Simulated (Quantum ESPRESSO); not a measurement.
# Bands by layer and vacuum level of monolayer H-MoS2, strain -3 %, part 4 of 4

How far below the vacuum do the levels of monolayer H-MoS2, strain -3 % lie, and where along the normal do they sit?

Quantum ESPRESSO 7.5; DFT, PBEsol, plane waves, ultrasoft GBRV pseudopotentials, scalar-relativistic.

So far, gap on the k-mesh (eV): step 3 (relaxing the atoms) 1.85; step 4 (self-consistent run) 1.85.

**6. Bands by layer**

The bands are solved at chosen points on the fixed potential, and their plane-wave coefficients give each state's share by layer.

bands.in

```
&control
  calculation = 'bands'
  prefix = 'pes'
  outdir = './tmp'
  pseudo_dir = './pp'
  verbosity = 'high'
/
&system
  ibrav = 0
  nat = 3
  ntyp = 2
  ecutwfc = 40.0
  ecutrho = 200.0
  occupations = 'smearing'
  nbnd = 21
  smearing = 'fd'
  degauss = 0.00147
/
&electrons
  conv_thr = 1.8e-08
  mixing_beta = 0.3
  electron_maxstep = 120
  mixing_mode = 'local-TF'
  diago_full_acc = .true.
/
ATOMIC_SPECIES
S 32.0600 s_pbesol_v1.4.uspp.F.UPF
Mo 95.9500 mo_pbesol_v1.uspp.F.UPF
CELL_PARAMETERS angstrom
 3.073930080 0.000000000 0.000000000
 -1.536965040 2.662100300 0.000000000
 0.000000000 0.000000000 18.130297810
ATOMIC_POSITIONS crystal
S 0.666666670 0.333333330 0.587033650
Mo 0.333333330 0.666666670 0.500000000
S 0.666666670 0.333333330 0.412966350
K_POINTS crystal
48
 0.33333333 0.33333333 0.00000000 1
 0.31666667 0.31666667 0.00000000 1
 0.30000000 0.30000000 0.00000000 1
 0.28333333 0.28333333 0.00000000 1
 0.26666667 0.26666667 0.00000000 1
 0.25000000 0.25000000 0.00000000 1
 ! [... 40 more points ...]
 0.36666667 0.26666667 0.00000000 1
 0.35000000 0.30000000 0.00000000 1
```

Launch:

```
OMP_NUM_THREADS=1 mpirun -n 4 pw.x -nk 4 -in bands.in > bands.out
```

What it wrote:

```text
[banner, memory and clock lines left out]
Program PWSCF v.7.5 starts

          URL

     Atomic positions and unit cell read from directory:
     ./tmp/pes.save/

     Message from routine setup:
     using ibrav=0 with symmetry is DISCOURAGED, use correct ibrav instead

     G-vector sticks info

     bravais-lattice index     =            0
     lattice parameter (alat)  =       5.8089  a.u.
     unit-cell volume          =    1001.1979 (a.u.)^3
     number of atoms/cell      =            3
     number of atomic types    =            2
     number of electrons       =        26.00
     number of Kohn-Sham states=           21
     kinetic-energy cutoff     =      40.0000  Ry
     charge density cutoff     =     200.0000  Ry
     Exchange-correlation= SLA  PW   PSX  PSC
                           (   1   4  10   8   0   0   0)

     celldm(1)=   5.808886  celldm(2)=   0.000000  celldm(3)=   0.000000
     celldm(4)=   0.000000  celldm(5)=   0.000000  celldm(6)=   0.000000

     crystal axes: (cart. coord. in units of alat)
               a(1) = (   1.000000   0.000000   0.000000 )
               a(2) = (  -0.500000   0.866025   0.000000 )
               a(3) = (   0.000000   0.000000   5.898084 )

     reciprocal axes: (cart. coord. in units 2 pi/alat)
               b(1) = (  1.000000  0.577351 -0.000000 )
               b(2) = (  0.000000  1.154701  0.000000 )
               b(3) = (  0.000000 -0.000000  0.169547 )

     PseudoPot. # 1 for S  read from file:
     ./pp/s_pbesol_v1.4.uspp.F.UPF
     Pseudo is Ultrasoft + core correction, Zval =  6.0
     Generated by new atomic code, or converted to UPF format
     Using radial grid of  907 points,  6 beta functions with:
                l(1) =   0
                l(2) =   0
                l(3) =   1
                l(4) =   1
                l(5) =   2
                l(6) =   2
     Q(r) pseudized with  8 coefficients,  rinner =    1.300   1.300   1.300
                                                       1.300   1.300

     PseudoPot. # 2 for Mo read from file:
     ./pp/mo_pbesol_v1.uspp.F.UPF
     Pseudo is Ultrasoft + core correction, Zval = 14.0
     Generated by new atomic code, or converted to UPF format
     Using radial grid of  889 points,  6 beta functions with:
                l(1) =   0
                l(2) =   0
                l(3) =   1
                l(4) =   1
                l(5) =   2
                l(6) =   2
     Q(r) pseudized with  6 coefficients,  rinner =    1.000   1.000   1.000
                                                       1.000   1.000

     atomic species   valence    mass     pseudopotential
     S                 6.00    32.06000     S ( 1.00)
     Mo               14.00    95.95000     Mo( 1.00)

     12 Sym. Ops. (no inversion) found

                                    s                        frac. trans.

      isym =  1     identity

 cryst.   s( 1) = (     1          0          0      )
                  (     0          1          0      )
                  (     0          0          1      )

 cart.    s( 1) = (  1.0000000 -0.0000000  0.0000000 )
                  (  0.0000000  1.0000000  0.0000000 )
                  (  0.0000000  0.0000000  1.0000000 )

      isym =  2     180 deg rotation - cart. axis [0,1,0]

 cryst.   s( 2) = (    -1          0          0      )
                  (     1          1          0      )
                  (     0          0         -1      )

 cart.    s( 2) = ( -1.0000000 -0.0000000  0.0000000 )
                  (  0.0000000  1.0000000  0.0000000 )
                  (  0.0000000  0.0000000 -1.0000000 )

      isym =  3     120 deg rotation - cryst. axis [0,0,1]

 cryst.   s( 3) = (     0          1          0      )
                  (    -1         -1          0      )
                  (     0          0          1      )

 cart.    s( 3) = ( -0.5000000 -0.8660258  0.0000000 )
[...]
isym =  4     120 deg rotation - cryst. axis [0,0,-1]

 cryst.   s( 4) = (    -1         -1          0      )
[...]
cart.    s( 4) = ( -0.5000000  0.8660258  0.0000000 )
[...]
isym =  5     180 deg rotation - cryst. axis [1,-1,0]

 cryst.   s( 5) = (     0         -1          0      )
[...]
cart.    s( 5) = (  0.5000000 -0.8660258  0.0000000 )
[...]
isym =  6     180 deg rotation - cryst. axis [2,1,0]

 cryst.   s( 6) = (     1          1          0      )
[...]
cart.    s( 6) = (  0.5000000  0.8660258  0.0000000 )
[...]
isym =  7     inv. 180 deg rotation - cart. axis [0,0,1]

 cryst.   s( 7) = (     1          0          0      )
[...]
cart.    s( 7) = (  1.0000000 -0.0000000  0.0000000 )
[...]
isym =  8     inv. 180 deg rotation - cart. axis [1,0,0]

 cryst.   s( 8) = (    -1          0          0      )
[...]
cart.    s( 8) = ( -1.0000000 -0.0000000  0.0000000 )
[...]
isym =  9     inv.  60 deg rotation - cryst. axis [0,0,1]

 cryst.   s( 9) = (    -1         -1          0      )
[...]
cart.    s( 9) = ( -0.5000000  0.8660258  0.0000000 )
[...]
isym = 10     inv.  60 deg rotation - cryst. axis [0,0,-1]

[...]
number of k points=    48  Fermi-Dirac smearing, width (Ry)=  0.0015
                       cart. coord. in units 2pi/alat
        k(    1) = (   0.3333333   0.5773505   0.0000000), wk =   0.0416667
        k(    2) = (   0.3166667   0.5484830   0.0000000), wk =   0.0416667
        k(    3) = (   0.3000000   0.5196155   0.0000000), wk =   0.0416667
        k(    4) = (   0.2833333   0.4907480   0.0000000), wk =   0.0416667
        k(    5) = (   0.2666667   0.4618804   0.0000000), wk =   0.0416667
        k(    6) = (   0.2500000   0.4330129   0.0000000), wk =   0.0416667
        k(    7) = (   0.2333333   0.4041454   0.0000000), wk =   0.0416667
        k(    8) = (   0.2166667   0.3752779   0.0000000), wk =   0.0416667
        k(    9) = (   0.2000000   0.3464103   0.0000000), wk =   0.0416667
        k(   10) = (   0.1833333   0.3175428   0.0000000), wk =   0.0416667
[...]
cryst. coord.
[...]
k(   44) = (   0.4166667   0.1666667   0.0000000), wk =   0.0416667
        k(   45) = (   0.4000000   0.2000000   0.0000000), wk =   0.0416667
        k(   46) = (   0.3833333   0.2333333   0.0000000), wk =   0.0416667
        k(   47) = (   0.3666667   0.2666667   0.0000000), wk =   0.0416667
        k(   48) = (   0.3500000   0.3000000   0.0000000), wk =   0.0416667

     Dense  grid:    47741 G-vectors     FFT dimensions: (  27,  27, 160)

     Smooth grid:    34223 G-vectors     FFT dimensions: (  24,  24, 144)

     Dynamical RAM for                 wfc:       1.37 MB

     Dynamical RAM for     wfc (w. buffer):       1.37 MB

     Dynamical RAM for           str. fact:       1.46 MB

     Dynamical RAM for           local pot:       0.00 MB

     Dynamical RAM for          nlocal pot:       3.52 MB

     Dynamical RAM for                qrad:       2.27 MB

     Dynamical RAM for          rho,v,vnew:       4.86 MB

     Dynamical RAM for           G-vectors:       2.99 MB

     Dynamical RAM for          h,s,v(r/c):       0.08 MB

     Dynamical RAM for          <psi|beta>:       0.02 MB

     Dynamical RAM for                 psi:       2.74 MB

     Dynamical RAM for                hpsi:       2.74 MB

     Dynamical RAM for                spsi:       2.74 MB

     Dynamical RAM for      wfcinit/wfcrot:       2.75 MB

     Dynamical RAM for           addusdens:      34.78 MB

     The potential is recalculated from file :
     ./tmp/pes.save/charge-density

     negative rho (up, down):  2.505E-03 0.000E+00
     Starting wfcs are   21 randomized atomic wfcs

     Band Structure Calculation
     Davidson diagonalization with overlap

     Computing kpt #:     1  of    12 on this pool

     Computing kpt #:     2  of    12 on this pool

     Computing kpt #:     3  of    12 on this pool

     Computing kpt #:     4  of    12 on this pool

     Computing kpt #:     5  of    12 on this pool

     Computing kpt #:     6  of    12 on this pool

     Computing kpt #:     7  of    12 on this pool

     Computing kpt #:     8  of    12 on this pool

     Computing kpt #:     9  of    12 on this pool

     Computing kpt #:    10  of    12 on this pool

     Computing kpt #:    11  of    12 on this pool

     Computing kpt #:    12  of    12 on this pool

     ethr =  6.92E-11,  avg # of iterations = 61.2

     End of band structure calculation

          k = 0.3333 0.5774 0.0000 (  4254 PWs)   bands (ev):

   -60.6831 -35.0416 -34.9845 -34.8766 -12.0276 -11.9214  -5.8891  -5.0033
    -4.4351  -3.6647  -3.1879  -2.4295  -0.0643   2.0094   2.8331   3.7577
     5.3580   7.4166   7.4559   9.5452  10.7199

          k = 0.3167 0.5485 0.0000 (  4270 PWs)   bands (ev):

   -60.6833 -35.0505 -34.9728 -34.8771 -12.0348 -11.9348  -5.8676  -5.0918
    -4.3349  -3.6470  -3.2167  -2.3946  -0.0944   2.0409   2.8499   3.7271
     5.3294   7.2740   7.6540   9.5026  10.5945

          k = 0.3000 0.5196 0.0000 (  4284 PWs)   bands (ev):

   -60.6842 -35.0648 -34.9493 -34.8786 -12.0572 -11.9777  -5.8009  -5.2490
    -4.1331  -3.6023  -3.2933  -2.2971  -0.1812   2.1212   2.8923   3.6354
     5.2530   7.2202   7.8770   9.3716  10.2574

          k = 0.2833 0.4907 0.0000 (  4290 PWs)   bands (ev):

   -60.6856 -35.0754 -34.9226 -34.8814 -12.0949 -12.0533  -5.6876  -5.3856
    -3.9285  -3.5227  -3.3923  -2.1589  -0.3062   2.2111   2.9465   3.4969
     5.1456   7.2677   8.1019   9.1670   9.8231

          k = 0.2667 0.4619 0.0000 (  4288 PWs)   bands (ev):

   -60.6878 -35.0797 -34.8951 -34.8853 -12.1619 -12.1471  -5.5285  -5.4770
    -3.7871  -3.4914  -3.3743  -1.9993  -0.4446   2.2619   2.9977   3.3410
     5.0250   7.3986   8.3050   8.9103   9.3882

          k = 0.2500 0.4330 0.0000 (  4296 PWs)   bands (ev):

[...]
4.9069   7.5859   8.3856   8.6156   9.0461

          k = 0.2333 0.4041 0.0000 (  4292 PWs)   bands (ev):

[...]
4.8014   7.7663   8.2350   8.2926   8.8272

          k = 0.2167 0.3753 0.0000 (  4290 PWs)   bands (ev):

[...]
4.7096   7.6617   7.9532   8.2413   8.5773

          k = 0.2000 0.3464 0.0000 (  4274 PWs)   bands (ev):

[...]
4.6232   7.3223   7.6102   8.2167   8.5449

          k = 0.1833 0.3175 0.0000 (  4286 PWs)   bands (ev):

[...]
4.5291   6.9639   7.2746   7.9237   8.7998

[...]
k = 0.4167 0.4330 0.0000 (  4262 PWs)   bands (ev):

[...]
4.6470   6.5559   9.1683   9.1717   9.5866

          k = 0.4000 0.4619 0.0000 (  4274 PWs)   bands (ev):

[...]
4.8728   6.6939   8.8286   9.2545   9.8349

          k = 0.3833 0.4907 0.0000 (  4272 PWs)   bands (ev):

[...]
-4.1644  -3.3258  -3.2245  -2.2612  -0.2269   2.2270   3.0391   3.5619
     5.0740   6.8537   8.4195   9.3443  10.1200

          k = 0.3667 0.5196 0.0000 (  4272 PWs)   bands (ev):

   -60.6839 -35.0718 -34.9447 -34.8782 -12.0523 -11.9635  -5.8149  -5.2833
    -4.2143  -3.4984  -3.2679  -2.3338  -0.1531   2.1212   2.9202   3.6598
     5.2300   7.0329   8.0313   9.4353  10.3928

          k = 0.3500 0.5485 0.0000 (  4270 PWs)   bands (ev):

   -60.6833 -35.0518 -34.9718 -34.8770 -12.0342 -11.9329  -5.8693  -5.0969
    -4.3443  -3.6341  -3.2127  -2.4001  -0.0905   2.0404   2.8535   3.7306
     5.3264   7.2278   7.6957   9.5119  10.6189

     XML data file, pseudopotentials, collected wavefunctions

                                        0.00s GPU  (     701 calls)
```

It took 17 s on 4 MPI ranks of Arm Neoverse V2, shared host; 69 s of CPU time.

A(k,E), total over k along the path and E. Zero: valence-band maximum.

Ten even steps from '0' (0.06 eV⁻¹) to '9' (4.06 eV⁻¹), each cell a mean:
```
000001221000000001222233441000
221100012211211232123322233222
124542111369997422321123334421
222234556764446764334544332222
232322234210001233443111111232
100012221000000001100000000001
000000000000000000000000000000
000000000000000000000000000000
210000000000000000000000000122
112211112333333321000122222211
000124554332223333334554310000
000132221235554334653111220000
112212334433432454233322243211
321122113367776322321111113223
322321133442123521122222212433
456654444200000144111111222344
232224531000000003543222222332
310022100000000000133222211113
332332221000000012211232221123
234321112221011221122111124532
110000000012221000001222222111
000000000000000000000000000000
```
Columns: k along the path (Å⁻¹) from 0 to 3.22; rows upwards: E (eV) from -6.82 to 4.49.

A(k,E), top over k along the path and E. Zero: valence-band maximum.

Values in eV⁻¹, 12 rows by 16 columns, each cell a mean:
```
0.13 0.07 0.08 0.19 0.25 0.15 0.17 0.14 0.19 0.27 0.31 0.33 0.33 0.39 0.14 0.13
0.27 0.31 0.29 0.28 0.37 0.82 1.00 0.95 0.60 0.34 0.21 0.18 0.18 0.18 0.31 0.27
0.11 0.16 0.22 0.32 0.43 0.24 0.12 0.15 0.34 0.38 0.31 0.13 0.05 0.07 0.10 0.11
0.03 0.03 0.05 0.08 0.06 0.04 0.04 0.04 0.05 0.05 0.04 0.03 0.02 0.02 0.02 0.03
0.09 0.05 0.04 0.05 0.06 0.08 0.09 0.09 0.07 0.04 0.03 0.04 0.05 0.06 0.08 0.10
0.05 0.12 0.22 0.37 0.42 0.36 0.28 0.31 0.36 0.25 0.24 0.38 0.42 0.22 0.10 0.05
0.10 0.26 0.32 0.32 0.25 0.31 0.40 0.35 0.36 0.47 0.46 0.29 0.22 0.38 0.20 0.09
0.37 0.22 0.26 0.16 0.29 0.40 0.37 0.40 0.28 0.21 0.24 0.24 0.24 0.24 0.43 0.38
0.54 0.67 0.49 0.50 0.33 0.09 0.04 0.05 0.23 0.35 0.22 0.19 0.20 0.25 0.41 0.53
0.37 0.15 0.27 0.20 0.06 0.03 0.02 0.02 0.04 0.15 0.37 0.33 0.26 0.24 0.21 0.37
0.36 0.43 0.26 0.17 0.17 0.14 0.09 0.12 0.17 0.17 0.21 0.28 0.32 0.36 0.45 0.36
0.09 0.05 0.03 0.02 0.02 0.06 0.11 0.09 0.03 0.02 0.04 0.15 0.24 0.21 0.09 0.09
```
Columns: k along the path (Å⁻¹) from 0 to 3.22; rows upwards: E (eV) from -6.82 to 4.49.

A(k,E), middle over k along the path and E. Zero: valence-band maximum.

Ten even steps from '0' (0.02 eV⁻¹) to '9' (1.10 eV⁻¹), each cell a mean:
```
110001110000000001111222331011
453110001101110111112222233454
226863111246664312211234566522
223346665542224554446999864322
444332233200000134565322223454
210012220000000001110000000012
000000000000000000000000000000
000000000000000000000000000000
531000000000000000000000001245
235421112222222221000111234432
000234432111111113344433100000
000001111123332113442100000000
000001224432222453111100011000
100011012379997411110000001001
001110112453234520011111100110
233332234200000243100001111122
111112321000000002322222222221
100001000000000000011122211001
001112221000000012210000000000
011111112321112332122000001110
000000000023332100000111110000
000000000000000000000000000000
```
Columns: k along the path (Å⁻¹) from 0 to 3.22; rows upwards: E (eV) from -6.82 to 4.49.

Peaks of A(k,E) at the labelled points: for each region the eleven nearest the zero at most, each over 6 % of that point's highest, and the highest may be left out; weight and spread sum the levels within three half widths or 0.3 eV, so near peaks share levels. Peaks of the spectral function, the first 40 of 72 rows:

```csv
point,weight on,E (eV),A (1/eV),weight near the peak,rms spread of levels (eV)
K,total,-5.82,1.73,1,0
K,total,-4.94,1.912,2,0.284
K,total,-4.38,1.958,2,0.284
K,total,-3.58,2.028,2,0.238
K,total,-3.14,2.014,2,0.238
K,total,-2.36,1.784,1,0
K,total,0,1.651,1,0
K,total,2.08,1.733,1,0
K,total,2.9,1.777,1,0
K,total,3.82,1.719,1,0
K,top,-5.82,0.435,0.246,0
K,top,-4.94,0.605,0.614,0.284
K,top,-4.38,0.574,0.614,0.284
K,top,-3.58,0.577,0.664,0.234
K,top,-3.12,0.751,0.664,0.234
K,top,-2.36,0.552,0.307,0
K,top,0,0.206,0.121,0
K,top,2.08,0.137,0.063,0
K,top,2.9,0.499,0.3,0
K,top,3.82,0.29,0.164,0
K,middle,-5.82,0.183,0.106,0
K,middle,-4.92,0.128,0.189,0.252
K,middle,-4.36,0.266,0.189,0.252
K,middle,-3.6,0.484,0.301,0.107
K,middle,-2.36,0.203,0.111,0
K,middle,0,0.948,0.587,0
K,middle,2.08,0.811,0.486,0
K,middle,2.9,0.39,0.192,0
K,middle,3.82,0.767,0.461,0
Γ,total,-5.98,1.619,1,0
Γ,total,-2.52,3.61,3,0.191
Γ,total,-2.14,2.469,3,0.191
Γ,total,-1.32,3.448,2,0
Γ,total,-0.36,1.8,1,0
Γ,total,3.18,4.868,4,0.114
Γ,top,-5.98,0.338,0.209,0
Γ,top,-2.5,0.488,0.538,0.201
Γ,top,-2.12,0.609,0.538,0.201
Γ,top,-1.32,0.664,0.38,0
Γ,top,-0.36,0.41,0.231,0
```

States with weight above 0.08 nearest the zero at K of the zone, within the window kept, -6.2 to 4.5 eV (levels that the program groups as degenerate share a row):

| E (eV) | weight, total | weight, top | weight, middle |
| --- | --- | --- | --- |
| -5.83 | 1.00 | 0.25 | 0.11 |
| -4.94 | 1.00 | 0.32 | 0.05 |
| -4.37 | 1.00 | 0.29 | 0.14 |
| -3.60 | 1.00 | 0.27 | 0.28 |
| -3.12 | 1.00 | 0.40 | 0.02 |
| -2.37 | 1.00 | 0.31 | 0.11 |
| 0.00 | 1.00 | 0.12 | 0.59 |
| 2.07 | 1.00 | 0.06 | 0.49 |
| 2.90 | 1.00 | 0.30 | 0.19 |
| 3.82 | 1.00 | 0.16 | 0.46 |

States with weight above 0.08 nearest the zero at Γ of the zone, within the window kept, -6.2 to 4.5 eV (levels that the program groups as degenerate share a row):

| E (eV) | weight, total | weight, top | weight, middle |
| --- | --- | --- | --- |
| -5.99 | 1.00 | 0.21 | 0.37 |
| -2.52 | 2.00 | 0.23 | 0.96 |
| -2.12 | 1.00 | 0.31 | 0.05 |
| -1.32 | 2.00 | 0.38 | 0.35 |
| -0.35 | 1.00 | 0.23 | 0.20 |
| 3.06 | 2.00 | 0.59 | 0.25 |
| 3.28 | 2.00 | 0.70 | 0.40 |

States with weight above 0.08 nearest the zero at M of the zone, within the window kept, -6.2 to 4.5 eV (levels that the program groups as degenerate share a row):

```csv
E (eV),"weight, total","weight, top","weight, middle"
-6.20,1.00,0.29,0.13
-5.22,1.00,0.35,0.05
-4.31,1.00,0.23,0.33
-3.18,1.00,0.21,0.14
-2.13,1.00,0.33,0.08
-0.72,2.00,0.53,0.38
2.66,1.00,0.05,0.74
3.07,1.00,0.14,0.42
3.97,1.00,0.22,0.16
```

**7. Results**

```json
{"ionisation potential": "5.88 eV", "electron affinity (Kohn–Sham)": "4.03 eV"}
```

What this shows: The valence top of monolayer H-MoS2, strain -3 % lies 5.88 eV below the vacuum and the lowest empty level 4.03 eV. The gap on the path is indirect, from K to a point between K and Γ. The scalar-relativistic gap is 1.00 eV wider than in the crystal as given, the usual direction, since the bands that disperse along the stacking narrow in few sheets; relaxation of the sheet may add to it. The strain counts from the parent's lattice, not from this functional's own. The affinity uses the Kohn–Sham gap, which is too small, so the true affinity is lower and the true ionisation potential usually higher.

[Logs are printed without paths, hosts, clocks, repeated set-up lines and the standing remarks that a program may print on its own settings, such as how far it seeks lower states.]

[Hosts, paths, dates, database ids (printed as entryN), source tags and the programs' standing remarks are cut or masked in the printed files.]

[Maps of the electrostatic potential energy from the unnamed code leave out the sawtooth potential of an applied field or a dipole correction, so their vacuum need not be flat; work functions include it.]
